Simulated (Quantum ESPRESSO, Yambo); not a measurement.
# Quasiparticle gap of TePb (Fm-3m) in Yambo, part 2 of 3

Aim: the G0W0 gap of TePb (Fm-3m) on PBE, step by step.

Quantum ESPRESSO 7.5 and Yambo 5.3.0; PBE and many-body steps on it, plane waves. Known limits of the many-body steps: not at the basis limit; exchange with frozen shells missing; no spin-orbit coupling; coarse k mesh.

So far. Step 2 (Ground state): The gap is direct, at (0.000, 0.000, -0.500). Step 3 (Bands along the symmetry lines): The gap is 0.736 eV, as in the run before at this level.

## 4. Empty states on the mesh, 4×4×4 mesh, 448 bands

Level of this step: DFT, PBE, plane waves, norm-conserving pseudopotentials (Quantum ESPRESSO).

The sums over transitions need many empty states on a uniform mesh; this step solves for them.

File pw.in:

```
&control
  calculation = 'nscf'
  prefix = 'x'
  outdir = 'o'
  pseudo_dir = 'pseudo'
/
&system
  ibrav = 0
  nat = 2
  ntyp = 2
  ecutwfc = 68.0
  nbnd = 448
  force_symmorphic = .true.
/
&electrons
  conv_thr = 1e-9
  electron_maxstep = 80
  diago_full_acc = .true.
  diago_thr_init = 5e-6
/
ATOMIC_SPECIES
  Te 127.6 Te.upf
  Pb 207.2 Pb.upf
CELL_PARAMETERS angstrom
  -0.0000000000 3.2310000000 3.2310000000
  3.2310000000 0.0000000000 3.2310000000
  3.2310000000 3.2310000000 0.0000000000
ATOMIC_POSITIONS crystal
  Te 0.5000000000 0.5000000000 0.5000000000
  Pb 0.0000000000 0.0000000000 0.0000000000
K_POINTS automatic
  4 4 4 0 0 0
```

The run is started by

```
> OMP_NUM_THREADS=1 mpirun -n 4 pw.x -nk 4 -in pw.in > pw.out
```

The program printed:

```text
[banner, memory and clock lines left out]
Program PWSCF v.7.5 starts

     Atomic positions and unit cell read from directory:
     o/x.save/

     Message from routine setup:
     using ibrav=0 with symmetry is DISCOURAGED, use correct ibrav instead

     G-vector sticks info

     bravais-lattice index     =            0
     lattice parameter (alat)  =       8.6348  a.u.
     unit-cell volume          =     455.2369 (a.u.)^3
     number of atoms/cell      =            2
     number of atomic types    =            2
     number of electrons       =        30.00
     number of Kohn-Sham states=          448
     kinetic-energy cutoff     =      68.0000  Ry
     charge density cutoff     =     272.0000  Ry
     Exchange-correlation= PBE
                           (   1   4   3   4   0   0   0)

     celldm(1)=   8.634771  celldm(2)=   0.000000  celldm(3)=   0.000000
     celldm(4)=   0.000000  celldm(5)=   0.000000  celldm(6)=   0.000000

     crystal axes: (cart. coord. in units of alat)
               a(1) = (  -0.000000   0.707107   0.707107 )
               a(2) = (   0.707107   0.000000   0.707107 )
               a(3) = (   0.707107   0.707107   0.000000 )

     reciprocal axes: (cart. coord. in units 2 pi/alat)
               b(1) = ( -0.707107  0.707107  0.707107 )
               b(2) = (  0.707107 -0.707107  0.707107 )
               b(3) = (  0.707107  0.707107 -0.707107 )
     Pseudo is Norm-conserving + core correction, Zval = 16.0
     Generated using ONCVPSP code by D. R. Hamann
     Using radial grid of 1294 points,  6 beta functions with:
     Pseudo is Norm-conserving + core correction, Zval = 14.0
     Generated using ONCVPSP code by D. R. Hamann
     Using radial grid of 1678 points,  6 beta functions with:
     Te               16.00   127.60000     Te( 1.00)
     Pb               14.00   207.20000     Pb( 1.00)

     48 Sym. Ops., with inversion, found

   Cartesian axes

     site n.     atom                  positions (alat units)
         1        Te     tau(   1) = (   0.7071068   0.7071068   0.7071068  )
         2        Pb     tau(   2) = (   0.0000000   0.0000000   0.0000000  )

     number of k points=     8
                       cart. coord. in units 2pi/alat
        k(    1) = (   0.0000000   0.0000000   0.0000000), wk =   0.0312500
        k(    2) = (   0.1767767   0.1767767  -0.1767767), wk =   0.2500000
        k(    3) = (  -0.3535534  -0.3535534   0.3535534), wk =   0.1250000
[...]
k(    7) = (  -0.7071068   0.0000000   0.0000000), wk =   0.0937500
        k(    8) = (  -0.7071068   0.3535534   0.0000000), wk =   0.1875000

     Dense  grid:    34429 G-vectors     FFT dimensions: (  45,  45,  45)

     The potential is recalculated from file :
     o/x.save/charge-density

     Starting wfcs are   18 randomized atomic wfcs +  430 random wfcs

     Band Structure Calculation

     End of band structure calculation

          k = 0.0000 0.0000 0.0000 (  4285 PWs)   bands (ev):

   -27.1668 -27.1668 -27.1621 -27.1621 -27.1621  -7.6806  -7.6806  -7.6736
    -7.6736  -7.6736  -2.9887   3.4271   7.6943   7.6943   7.6943  13.1352
    13.1352  13.1352  14.8595  14.8595  14.8595  16.5177  16.6315  17.0934
[...]
[... 44 further rows ...]
[...]
k = 0.1768 0.1768-0.1768 (  4321 PWs)   bands (ev):

[...]
[... 44 further rows ...]
[...]
k =-0.3536-0.3536 0.3536 (  4338 PWs)   bands (ev):

[...]
[... 44 further rows ...]
   192.5513 193.4195 193.4195 194.0723 194.3945 194.3945 194.8897 194.8897
   196.0249 196.0249 196.9301 197.3995 197.3995 197.6400 198.9307 198.9307

          k = 0.3536 0.0000 0.0000 (  4336 PWs)   bands (ev):

     [... further k-points ...]

     highest occupied, lowest unoccupied level (ev):     9.0348    9.7706

     XML data file, pseudopotentials, collected wavefunctions
```

It took 66 s on 4 MPI ranks of Arm Neoverse V1, shared host; peak memory 0.93 GiB.

Numbers from this step:

```
gap                                                           : 0.7358 eV
k of the valence top                                          : 0, 0, -0.5
k of the conduction bottom                                    : 0, 0, -0.5
least direct gap                                              : 0.7358 eV
k points computed                                             : 8
lowest point of the top converged band, above the valence top : 186.3269 eV
```

On this mesh the gap is 0.736 eV.

## 5. Conversion and set-up

This step: Yambo 5.3.0; conversion and set-up on PBE, plane waves, norm-conserving pseudopotentials.

The states are converted to the many-body program's format and the q mesh is built.

The run is started by

```
> (cd o/x.save; p2y > p2y.log; mv SAVE ../..); yambo > setup.log
```

The program printed:

```text
 Yambo, version 5.3.0

 [02] CORE Variables Setup
 =========================

  [02.01] Unit cells
  ==================

  Cell kind             :  FCC
  Atoms in the cell     :  Te  Pb
  number of Te atoms    :  1
  number of Pb atoms    :  1

  List of atomic masses
  Mass of Te    :  127.6000
  Mass of Pb    :  207.2000

  List of atomic coordinates    : [cc]
  Te1       :  6.105705  6.105705  6.105705  order 1
  Pb1       :  0.000000  0.000000  0.000000  order 2

  Alat factors          :  6.105705  6.105705  6.105705 [a.u.]
  Direct lattice volume :  455.2369 [a.u.]
  Direct lattice vectors:  A[ 1 ]  A[ 2 ]  A[ 3 ]
   A[ 1 ]: -0.000000  1.000000  1.000000  [iru]
  -0.000000  6.105705  6.105705  [cc]
   A[ 2 ]:  1.000000  0.000000  1.000000  [iru]
   6.105705  0.000000  6.105705  [cc]
   A[ 3 ]:  1.000000  1.000000  0.000000  [iru]
   6.105705  6.105705  0.000000  [cc]

  Recip. lattice volume :  0.544882 [a.u.]
  Recip. lattice vectors:  B[ 1 ]  B[ 2 ]  B[ 3 ]
   B[ 1 ]: -0.500000  0.500000  0.500000  [iku]
  -0.514534  0.514534  0.514534  [cc]
   B[ 2 ]:  0.500000 -0.500000  0.500000  [iku]
   0.514534 -0.514534  0.514534  [cc]
   B[ 3 ]:  0.500000  0.500000 -0.500000  [iku]
   0.514534  0.514534 -0.514534  [cc]

  [02.02] Symmetries
  ==================

  Inversion symmetry    : yes
  Spatial inversion     : yes
  Inversion index       :  25
  K-space Time-reversal : no
  Magnetic symmetries   : no
  Group table correct   : yes
  Symmetries units      :  [cc]

   [S  1]:   1.0000     -0.27062E-16 -0.27062E-16 -0.27062E-16   1.0000      0.27062E-16  0.27062E-16  0.27062E-16   1.0000
   [S  2]:  -1.0000      0.27062E-16 -0.27062E-16  0.27062E-16  -1.0000      0.27062E-16 -0.27062E-16 -0.27062E-16   1.0000
   [S  3]:  -1.0000     -0.27062E-16  0.27062E-16  0.27062E-16   1.0000     -0.27062E-16 -0.27062E-16  0.27062E-16  -1.0000
[...]
[... 36 further rows ...]
   [S 47]: -0.27062E-16   1.0000      0.27062E-16  0.27062E-16 -0.27062E-16  -1.0000       1.0000      0.27062E-16 -0.27062E-16
   [S 48]: -0.27062E-16  -1.0000     -0.27062E-16  0.27062E-16  0.27062E-16   1.0000       1.0000     -0.27062E-16  0.27062E-16

  [02.03] Reciprocal space
  ========================

  nG shells         :   344
  nG charge         :   34429
  nG WFs            :   5185
  nC WFs            :   4338
  G-vecs. in first 34 shells:  [ Number ]
     1    9   15   27   51   59   65   89  113
    137   169   181   229   259   283   307   331   339
    387   411   459   531   537   561   609   645   701
    725   749   821   869   893   941   965
  ...
  Shell energy in first 34 shells:  [ mHa ]
    0.00000      397.118      529.490      1058.98      1456.10      1588.47      2117.96      2515.08      2647.45
    3176.94      3574.06      4235.92      4633.04      4765.41      5294.90      5692.02      5824.39      6353.88
[...]
BZ  K-points                                      :   64

  K/Q-points units:
  rlu = crystal or reduced units; cc = cartesian coordinates; iku = interal k-units

  K [1]          [rlu]:  0.000000  0.000000  0.000000
         WF components:   4285
  K [2]          [rlu]:  0.48139E-18  0.48139E-18  0.25000
         WF components:   4321
  K [3]          [rlu]: -0.96278E-18 -0.96278E-18 -0.50000
         WF components:   4338
  K [4]          [rlu]:  0.72382E-17  0.25000      0.25000
         WF components:   4336
  K [5]          [rlu]:  0.23959E-16  0.25000     -0.50000
         WF components:   4311
  [... 2 further k-points ...]
  K [8]          [rlu]:  0.250000 -0.500000 -0.250000
         WF components:   4284

  [02.05] Energies & Occupations
  ==============================

  [X] === General ===
  [X] Electronic Temperature                        :  0.000000  0.000000 [eV K]
  [X] Bosonic    Temperature                        :  0.000000  0.000000 [eV K]
  [X] Finite Temperature mode                       : no
  [X] El. density                                   :  0.44471E+24 [cm-3]
  [X] Fermi Level                                   :  9.034842 [eV]

  [X] === Gaps and Widths ===
  [X] Conduction Band Min                           :  0.735770 [eV]
  [X] Valence Band Max                              :  0.000000 [eV]
  [X] Filled Bands                                  :  15
  [X] Empty Bands                                   :    16   448
  [X] Direct Gap                                    :  0.735770 [eV]
  [X] Direct Gap localized at k                     :  3
  [X] Indirect Gap                                  :  0.735770 [eV]
  [X] Indirect Gap between kpts                     :  3  3
  [X] Last valence band width                       :  2.796853 [eV]
  [X] 1st conduction band width                     :  3.364626 [eV]

  E @ K [1]:  [eV]
  -36.20163 -36.20163 -36.19691 -36.19691 -36.19691 -16.71541 -16.71541 -16.70849
  -16.70849 -16.70849 -12.02356  -5.60772  -1.34053  -1.34053  -1.34053   4.10040
   4.100397  4.100397  5.824607  5.824607  5.824607  7.482872  7.596667  8.058583
[...]
occ @ K [1]
[...]
E @ K [2]:  [eV]
[...]
occ @ K [2]
[...]
E @ K [3]:  [eV]
[...]
occ @ K [3]
[...]
E @ K [4]:  [eV]
[...]
occ @ K [4]
[...]
E @ K [5]:  [eV]
[...]
occ @ K [5]
[...]
[... 2 further k-points ...]
  E @ K [8]:  [eV]
[...]
occ @ K [8]
[...]
0.000000  0.000000  0.000000  0.000000  0.000000  0.000000  0.000000  0.000000
   0.000000  0.000000  0.000000  0.000000  0.000000  0.000000  0.000000  0.000000

 [03] Transferred momenta grid and indexing
 ==========================================

 IBZ Q-points                                      :   8
 BZ  Q-points                                      :   64

 K/Q-points units:
 rlu = crystal or reduced units; cc = cartesian coordinates; iku = interal k-units

 Q [1]          [rlu]:  0.000000  0.000000  0.000000
 Q [2]          [rlu]:  0.12654E-17  0.12654E-17  0.25000
 Q [3]          [rlu]: -0.25308E-17 -0.25308E-17 -0.50000
[...]
Q [7]          [rlu]: -0.14476E-16 -0.50000     -0.50000
 Q [8]          [rlu]:  0.250000 -0.500000 -0.250000

  [03.01] X indexes
  =================

   [03.01.01] Sigma indexes
   ========================

 [06] Game Over & Game summary
```

(Continued in part 3 of 3.)

[Paths, hosts, dates, memory and timing lines, banners, echoed tables and standing remarks are left out of the program output.]

[Logs are printed without paths, hosts, clocks, repeated set-up lines and the standing remarks that a program may print on its own settings, such as how far it seeks lower states.]

[Runs of the session that timed out or met a known fault of the program may be left out.]

[Hosts, paths, dates, database ids (printed as entryN), source tags and the programs' standing remarks are cut or masked in the printed files.]
